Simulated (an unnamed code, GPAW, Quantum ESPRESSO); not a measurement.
# The (010) face of SrPb (16-atom slab): surface electronic structure, part 4 of 7

Wanted: the bands by layer, the work function or ionisation potential, and valence spectra of the (010) face of SrPb (16-atom slab).

What experiments report for this system:
- Band energy, surface Dirac point on Gamma-bar to X-bar line, energy below the Fermi level (binding energy): 20 meV (ARPES; flux-grown single crystal, cleaved in situ; 200 K; Surface-state crossing, not bulk; measured at 200 K to see bands above the Fermi level; depends on real cleavage surface, differs from ideal tight-binding surface calculation.). “Discovery of \^C2 rotation anomaly in topological crystalline insulator SrPb”, 2021, arxiv:2104.04717.

unnamed code, Quantum ESPRESSO 7.5 and GPAW 26.7.0; DFT, LDA, plane-wave PAW, default files, scalar-relativistic (the session's first sound run).

So far, work function, upper face (eV): step 3 (relaxation) 2.58; step 4 (layer-resolved bands, DOS and potential) 2.57.

### Step 6. The same cell in Quantum ESPRESSO

This step: DFT, LDA, plane waves, ultrasoft GBRV pseudopotentials, scalar-relativistic (Quantum ESPRESSO 7.5).

The main run's cell is run in Quantum ESPRESSO, with other potentials, to see which digits hang on the program.

scf.in

```
&control
  calculation = 'scf'
  prefix = 'pes'
  outdir = './tmp'
  pseudo_dir = './pp'
  tprnfor = .true.
/
&system
  ibrav = 0
  nat = 16
  ntyp = 2
  ecutwfc = 40.0
  ecutrho = 200.0
  occupations = 'smearing'
  nbnd = 125
  smearing = 'fd'
  degauss = 0.00367
/
&electrons
  conv_thr = 9.6e-08
  mixing_beta = 0.3
  electron_maxstep = 120
  mixing_mode = 'local-TF'
/
ATOMIC_SPECIES
Sr 87.6200 sr_lda_v1.uspp.F.UPF
Pb 207.2000 pb_lda_v1.uspp.F.UPF
CELL_PARAMETERS angstrom
 5.018000000 0.000000000 0.000000000
 0.000000000 4.648000000 0.000000000
 0.000000000 0.000000000 35.573720000
ATOMIC_POSITIONS crystal
Sr 1.000000000 0.750000000 0.793299878
Pb 0.500000000 0.250000000 0.781723624
Pb 0.500000000 0.750000000 0.724199356
Sr 1.000000000 0.250000000 0.707628263
Sr 0.500000000 0.750000000 0.629774086
Pb 1.000000000 0.250000000 0.612764142
Pb 1.000000000 0.750000000 0.559132416
Sr 0.500000000 0.250000000 0.540567588
Sr 1.000000000 0.750000000 0.459432412
Pb 0.500000000 0.250000000 0.440867584
Pb 0.500000000 0.750000000 0.387235858
Sr 1.000000000 0.250000000 0.370225914
Sr 0.500000000 0.750000000 0.292371737
Pb 1.000000000 0.250000000 0.275800644
Pb 1.000000000 0.750000000 0.218276376
Sr 0.500000000 0.250000000 0.206700122
K_POINTS automatic
8 8 1 0 0 0
```

Started as:

```
> OMP_NUM_THREADS=1 mpirun -n 4 pw.x -nk 4 -in scf.in > scf.out
```

What it wrote:

```text
Program PWSCF v.7.5 starts

     This program is part of the open-source Quantum ESPRESSO suite
     for quantum simulation of materials; please cite
         "P. Giannozzi et al., J. Phys.:Condens. Matter 21 395502 (2009);
         "P. Giannozzi et al., J. Phys.:Condens. Matter 29 465901 (2017);
         "P. Giannozzi et al., J. Chem. Phys. 152 154105 (2020);
          URL
     in publications or presentations arising from this work. More details at

     Parallel version (MPI & OpenMP), running on       4 processor cores
     Number of MPI processes:                 4
     Threads/MPI process:                     1

     MPI processes distributed on     1 nodes
     181473 MiB available memory on the printing compute node when the environment starts

     Current dimensions of program PWSCF are:
     Max number of different atomic species (ntypx) = 10
     Max number of k-points (npk) =  40000
     Max angular momentum in pseudopotentials (lmaxx) =  4
     Message from routine setup:
     using ibrav=0 with symmetry is DISCOURAGED, use correct ibrav instead

     K-points division:     npool     =       4
     Subspace diagonalization in iterative solution of the eigenvalue problem:
     a serial algorithm will be used

     G-vector sticks info
     --------------------
     sticks:   dense  smooth     PW     G-vecs:    dense   smooth      PW
     Sum        1321    1061    307               267243   191235   29911

     Using Slab Decomposition

     bravais-lattice index     =            0
     lattice parameter (alat)  =       9.4826  a.u.
     unit-cell volume          =    5599.1572 (a.u.)^3
     number of atoms/cell      =           16
     number of atomic types    =            2
     number of electrons       =       192.00
     number of Kohn-Sham states=          125
     kinetic-energy cutoff     =      40.0000  Ry
     charge density cutoff     =     200.0000  Ry
     scf convergence threshold =      9.6E-08
     mixing beta               =       0.3000
     number of iterations used =            8  local-TF  mixing
     Exchange-correlation= SLA  PZ   NOGX NOGC
                           (   1   1   0   0   0   0   0)

     celldm(1)=   9.482646  celldm(2)=   0.000000  celldm(3)=   0.000000
     celldm(4)=   0.000000  celldm(5)=   0.000000  celldm(6)=   0.000000

     crystal axes: (cart. coord. in units of alat)
               a(1) = (   1.000000   0.000000   0.000000 )
               a(2) = (   0.000000   0.926265   0.000000 )
               a(3) = (   0.000000   0.000000   7.089223 )

     reciprocal axes: (cart. coord. in units 2 pi/alat)
               b(1) = (  1.000000  0.000000  0.000000 )
               b(2) = (  0.000000  1.079604  0.000000 )
               b(3) = (  0.000000  0.000000  0.141059 )

     PseudoPot. # 1 for Sr read from file:
     ./pp/sr_lda_v1.uspp.F.UPF
     Pseudo is Ultrasoft + core correction, Zval = 10.0
     Generated by new atomic code, or converted to UPF format
     Using radial grid of  883 points,  6 beta functions with:
                l(1) =   0
                l(2) =   0
                l(3) =   1
                l(4) =   1
                l(5) =   2
                l(6) =   2
     Q(r) pseudized with  6 coefficients,  rinner =    1.400   1.400   1.400
                                                       1.400   1.400

     PseudoPot. # 2 for Pb read from file:
     ./pp/pb_lda_v1.uspp.F.UPF
     Pseudo is Ultrasoft + core correction, Zval = 14.0
     Generated by new atomic code, or converted to UPF format
     Using radial grid of  899 points,  6 beta functions with:
                l(1) =   0
                l(2) =   0
                l(3) =   1
                l(4) =   1
                l(5) =   2
                l(6) =   2
     Q(r) pseudized with  6 coefficients,  rinner =    1.000   1.000   1.000
                                                       1.000   1.000

     atomic species   valence    mass     pseudopotential
     Sr               10.00    87.62000     Sr( 1.00)
     Pb               14.00   207.20000     Pb( 1.00)

      8 Sym. Ops., with inversion, found ( 6 have fractional translation)

   Cartesian axes

     site n.     atom                  positions (alat units)
         1        Sr     tau(   1) = (   1.0000000   0.6946991   5.6238796  )
         2        Pb     tau(   2) = (   0.5000000   0.2315664   5.5418129  )
         3        Pb     tau(   3) = (   0.5000000   0.6946991   5.1340106  )
         4        Sr     tau(   4) = (   1.0000000   0.2315664   5.0165344  )
         5        Sr     tau(   5) = (   0.5000000   0.6946991   4.4646088  )
         6        Pb     tau(   6) = (   1.0000000   0.2315664   4.3440215  )
         7        Pb     tau(   7) = (   1.0000000   0.6946991   3.9638143  )
         8        Sr     tau(   8) = (   0.5000000   0.2315664   3.8322041  )
         9        Sr     tau(   9) = (   1.0000000   0.6946991   3.2570187  )
        10        Pb     tau(  10) = (   0.5000000   0.2315664   3.1254085  )
        11        Pb     tau(  11) = (   0.5000000   0.6946991   2.7452013  )
        12        Sr     tau(  12) = (   1.0000000   0.2315664   2.6246140  )
        13        Sr     tau(  13) = (   0.5000000   0.6946991   2.0726884  )
        14        Pb     tau(  14) = (   1.0000000   0.2315664   1.9552122  )
        15        Pb     tau(  15) = (   1.0000000   0.6946991   1.5474099  )
        16        Sr     tau(  16) = (   0.5000000   0.2315664   1.4653432  )

     number of k points=    25  Fermi-Dirac smearing, width (Ry)=  0.0037
                       cart. coord. in units 2pi/alat
        k(    1) = (   0.0000000   0.0000000   0.0000000), wk =   0.0312500
        k(    2) = (   0.0000000   0.1349505   0.0000000), wk =   0.0625000
        k(    3) = (   0.0000000   0.2699010   0.0000000), wk =   0.0625000
        k(    4) = (   0.0000000   0.4048515   0.0000000), wk =   0.0625000
        k(    5) = (   0.0000000  -0.5398021   0.0000000), wk =   0.0312500
        k(    6) = (   0.1250000   0.0000000   0.0000000), wk =   0.0625000
        k(    7) = (   0.1250000   0.1349505   0.0000000), wk =   0.1250000
        k(    8) = (   0.1250000   0.2699010   0.0000000), wk =   0.1250000
        k(    9) = (   0.1250000   0.4048515   0.0000000), wk =   0.1250000
        k(   10) = (   0.1250000  -0.5398021   0.0000000), wk =   0.0625000
        k(   11) = (   0.2500000   0.0000000   0.0000000), wk =   0.0625000
        k(   12) = (   0.2500000   0.1349505   0.0000000), wk =   0.1250000
        k(   13) = (   0.2500000   0.2699010   0.0000000), wk =   0.1250000
[...]
iteration # 16     ecut=    40.00 Ry     beta= 0.30
     Davidson diagonalization with overlap
     ethr =  6.72E-11,  avg # of iterations =  7.4

     negative rho (up, down):  6.491E-01 0.000E+00

     End of self-consistent calculation

          k = 0.0000 0.0000 0.0000 ( 23833 PWs)   bands (ev):

   -31.1156 -31.1156 -30.7723 -30.7670 -30.6715 -30.6715 -30.6510 -30.6510
   -13.2820 -13.2820 -13.1502 -13.1502 -13.0893 -13.0893 -12.9357 -12.8977
   -12.8630 -12.8253 -12.8029 -12.8009 -12.7919 -12.7746 -12.7680 -12.7676
   -12.7207 -12.7173 -12.7169 -12.7061 -12.7027 -12.7014 -12.6561 -12.6540
   -11.8488 -11.8488 -11.7395 -11.7395 -11.6743 -11.6619 -11.5960 -11.5950
   -11.5665 -11.5644 -11.5534 -11.5531 -11.4915 -11.4915 -11.4856 -11.4856
   -11.4726 -11.4700 -11.4265 -11.4265 -11.3505 -11.3501 -11.3423 -11.3423
   -11.3349 -11.3301 -11.3267 -11.3230 -11.3191 -11.3191 -11.2990 -11.2990
   -11.2776 -11.2765 -11.2627 -11.2627 -11.2004 -11.2003 -11.1958 -11.1944
    -5.1217  -5.0421  -4.8567  -4.8488  -2.2035  -2.1792  -2.0539  -1.9524
     3.1812   3.4227   3.6972   3.8425   3.8945   3.9922   4.0054   4.0098
     4.0224   4.0987   4.2230   4.2230   4.4262   4.6956   4.9126   5.1118
     5.4748   5.5854   5.6856   5.9462   5.9839   6.0751   6.3064   6.4331
     6.4417   6.7544   6.8435   6.9051   7.0536   7.0540   7.0885   7.1848
     7.2137   7.3667   7.6571   7.6712   7.7148   7.9323   7.9761   8.0142
     8.0361   8.0449   8.1280   8.1653   8.2053

          k = 0.0000 0.1350 0.0000 ( 23867 PWs)   bands (ev):

   -31.1154 -31.1154 -30.7718 -30.7669 -30.6712 -30.6712 -30.6509 -30.6509
[...]
8.0429   8.0464   8.3243   8.5704   8.5726

          k = 0.0000 0.2699 0.0000 ( 23972 PWs)   bands (ev):

[...]
8.1807   8.2664   8.4602   8.4748   8.6708

          k = 0.0000 0.4049 0.0000 ( 24026 PWs)   bands (ev):

[...]
8.4800   8.4826   8.4880   8.6900   8.7266

          k = 0.0000-0.5398 0.0000 ( 24066 PWs)   bands (ev):

[...]
8.7162   8.7162   8.8206   8.8206   9.0967

          k = 0.1250 0.0000 0.0000 ( 23879 PWs)   bands (ev):

[...]
7.9788   8.0785   8.3855   8.4589   8.5884

          k = 0.1250 0.1350 0.0000 ( 23906 PWs)   bands (ev):

[...]
8.2032   8.3757   8.4218   8.4689   8.6118

          k = 0.1250 0.2699 0.0000 ( 23959 PWs)   bands (ev):

[...]
8.2771   8.2774   8.5166   8.7075   8.7188

          k = 0.1250 0.4049 0.0000 ( 23975 PWs)   bands (ev):

[...]
8.3974   8.5839   8.6699   8.7103   8.8423

          k = 0.1250-0.5398 0.0000 ( 23980 PWs)   bands (ev):

[...]
8.8136   8.8137   9.0472   9.0484   9.1481

          k = 0.2500 0.0000 0.0000 ( 23943 PWs)   bands (ev):

[...]
8.0586   8.1240   8.4427   8.6371   8.8297

          k = 0.2500 0.1350 0.0000 ( 23919 PWs)   bands (ev):

[...]
8.3505   8.3689   8.5096   8.7575   8.7601

          k = 0.2500 0.2699 0.0000 ( 23918 PWs)   bands (ev):

[...]
8.4413   8.5186   8.5775   8.6133   8.6434

          k = 0.2500 0.4049 0.0000 ( 23937 PWs)   bands (ev):

[...]
8.6518   8.6645   8.8965   8.8966   8.9862

          k = 0.2500-0.5398 0.0000 ( 23934 PWs)   bands (ev):

[...]
8.9038   8.9038   9.2731   9.2738   9.3057

          k = 0.3750 0.0000 0.0000 ( 23905 PWs)   bands (ev):

[...]
8.1670   8.3198   8.4110   8.7352   8.7973

          k = 0.3750 0.1350 0.0000 ( 23887 PWs)   bands (ev):

[...]
8.3503   8.4429   8.5326   8.6825   8.7455

          k = 0.3750 0.2699 0.0000 ( 23856 PWs)   bands (ev):

[...]
8.4677   8.6031   8.6815   8.7821   8.8466

          k = 0.3750 0.4049 0.0000 ( 23884 PWs)   bands (ev):

[...]
8.7622   8.8296   8.9644   9.0007   9.1189

          k = 0.3750-0.5398 0.0000 ( 23912 PWs)   bands (ev):

[...]
8.8333   8.8333   9.0012   9.0012   9.2406

          k =-0.5000 0.0000 0.0000 ( 23864 PWs)   bands (ev):

[...]
8.1689   8.1690   8.5979   8.5981   8.7293

          k =-0.5000 0.1350 0.0000 ( 23862 PWs)   bands (ev):

[...]
8.3853   8.3853   8.6335   8.6339   8.7467

          k =-0.5000 0.2699 0.0000 ( 23860 PWs)   bands (ev):

[...]
8.6753   8.6754   8.7391   8.7392   8.8810

          k =-0.5000 0.4049 0.0000 ( 23890 PWs)   bands (ev):

[...]
8.6662   8.6662   8.8585   8.8585   9.2633

          k =-0.5000-0.5398 0.0000 ( 23848 PWs)   bands (ev):

[...]
-11.3251 -11.3251 -11.3190 -11.3190 -11.3134 -11.3134 -11.3011 -11.3011
   -11.2601 -11.2601 -11.2584 -11.2584 -11.2572 -11.2572 -11.2484 -11.2484
    -3.4452  -3.4452  -3.4175  -3.4175  -3.3683  -3.3683  -3.2977  -3.2977
     2.8565   2.8565   2.8825   2.8825   2.9182   2.9182   3.1851   3.1851
     3.5034   3.5034   3.6226   3.6226   3.6239   3.6239   3.7284   3.7284
     5.5212   5.5212   5.5932   5.5932   5.7027   5.7027   6.1732   6.1732
     6.5089   6.5089   7.5103   7.5103   7.8889   7.8889   7.9058   7.9058
     8.1927   8.1927   8.3248   8.3248   8.3682   8.3682   8.5916   8.5916
     8.5926   8.5926   8.8096   8.8096   9.3243

     the Fermi energy is     5.1896 ev

!    total energy              =   -1874.56072903 Ry
     estimated scf accuracy    <       0.00000007 Ry
     smearing contrib. (-TS)   =      -0.00385387 Ry
     internal energy E=F+TS    =   -1874.55687515 Ry

     The total energy is F=E-TS. E is the sum of the following terms:
     one-electron contribution =   -7545.63319570 Ry
     hartree contribution      =    3845.38696842 Ry
     xc contribution           =    -650.91035178 Ry
     ewald contribution        =    2476.59970391 Ry

     convergence has been achieved in  16 iterations

     negative rho (up, down):  6.491E-01 0.000E+00

     Forces acting on atoms (cartesian axes, Ry/au):

     atom    1 type  1   force =     0.00000000    0.00000000    0.00046431
     atom    2 type  2   force =     0.00000000    0.00000000   -0.00082922
     atom    3 type  2   force =     0.00000000    0.00000000    0.00084858
     atom    4 type  1   force =     0.00000000    0.00000000   -0.00070043
     atom    5 type  1   force =     0.00000000    0.00000000   -0.00017212
     atom    6 type  2   force =     0.00000000    0.00000000    0.01438331
     atom    7 type  2   force =     0.00000000    0.00000000   -0.02303073
     atom    8 type  1   force =     0.00000000    0.00000000   -0.00570884
     atom    9 type  1   force =     0.00000000    0.00000000    0.00570884
     atom   10 type  2   force =     0.00000000    0.00000000    0.02303073
     atom   11 type  2   force =     0.00000000    0.00000000   -0.01438331
     atom   12 type  1   force =     0.00000000    0.00000000    0.00017212
     atom   13 type  1   force =     0.00000000    0.00000000    0.00070043
     atom   14 type  2   force =     0.00000000    0.00000000   -0.00084858
     atom   15 type  2   force =     0.00000000    0.00000000    0.00082922
     atom   16 type  1   force =     0.00000000    0.00000000   -0.00046431

     Total force =     0.039294     Total SCF correction =     0.001436

     XML data file, charge density, pseudopotentials, collected wavefunctions

     Called by init_run:

     Called by electrons:

     Called by c_bands:

     Called by *egterg:

     Called by h_psi:

     General routines

     Parallel routines

=------------------------------------------------------------------------------=
   JOB DONE.
=------------------------------------------------------------------------------=
```

Hardware: 4 MPI ranks of Arm Neoverse V2, shared host.

Numbers from this step:

* free energy: -25504.6980 eV
* Fermi energy: 5.190 eV

### Step 7. Quantum ESPRESSO: planar potential

pp.x writes the bare plus Hartree potential and average.x takes its planar mean, whose flat part in the vacuum is the vacuum level.

pp.in

```
&inputpp
  prefix = 'pes'
  outdir = './tmp'
  filplot = 'v.dat'
  plot_num = 11
/
```

average.in

```
1
v.dat
1.0
400
3
3.779
```

Started as:

```
> OMP_NUM_THREADS=1 pp.x -in pp.in > pp.out
> OMP_NUM_THREADS=1 average.x < average.in > average.out
```

What it wrote:

```text
[banner, memory and clock lines left out]
Program POST-PROC v.7.5 starts

          URL

     ./tmp/pes.save/

     IMPORTANT: XC functional enforced from input :
     Exchange-correlation= PZ
                           (   1   1   0   0   0   0   0)
     Any further DFT definition will be discarded
     Please, verify this is what you really want

     G-vector sticks info

     Check: negative core charge=   -0.000006

     negative rho (up, down):  6.491E-01 0.000E+00

     Calling punch_plot, plot_num =  11
     Writing data to file  v.dat
     Message from routine chdens:
     namelist plot not found or invalid, exiting
```

This step gave:

```yaml
work_function_upper_face: 2.580 eV
work_function_lower_face: 2.580 eV
```

The planar mean, electrostatic potential oscillates, so the rows of the table below give means over windows of 3.02 Å about each position, cut where the curve ends. Its maxima inside the range that stand out by 2 % of the span (Å: eV): 8.8: -1.02, 11.8: 0.994, 14.8: -1.62, 17.8: 1.17, 20.8: -1.62, 23.7: 0.994, 26.8: -1.02. Its minima: 7.5: -15.8, 10.2: -14.3, 13.3: -14.2, 16.2: -13.7, 19.4: -13.7, 22.2: -14.2, 25.3: -14.3, 28.1: -15.8.

From the Fermi level. The planar mean, electrostatic potential by z; means over each step:

z (Å), planar mean, electrostatic potential (eV) and a bar from the least value:
```
     1.51        2.6 ##############################
     4.53        2.3 #############################
     7.55       -6.4 
    10.57       -5.8 ##
    13.59       -6.4 
    16.61       -5.6 ###
    19.63       -6.3 
    22.65       -5.8 ##
    25.67       -6.4 
    28.69       -5.6 ###
    31.71        2.5 ##############################
    34.73        2.6 ##############################
```

[end of part 4 of 7]

[Logs are printed without paths, hosts, clocks, repeated set-up lines and the standing remarks that a program may print on its own settings, such as how far it seeks lower states.]

[Hosts, paths, dates, database ids (printed as entryN), source tags and the programs' standing remarks are cut or masked in the printed files.]

[Maps of the electrostatic potential energy from the unnamed code leave out the sawtooth potential of an applied field or a dipole correction, so their vacuum need not be flat; work functions include it.]
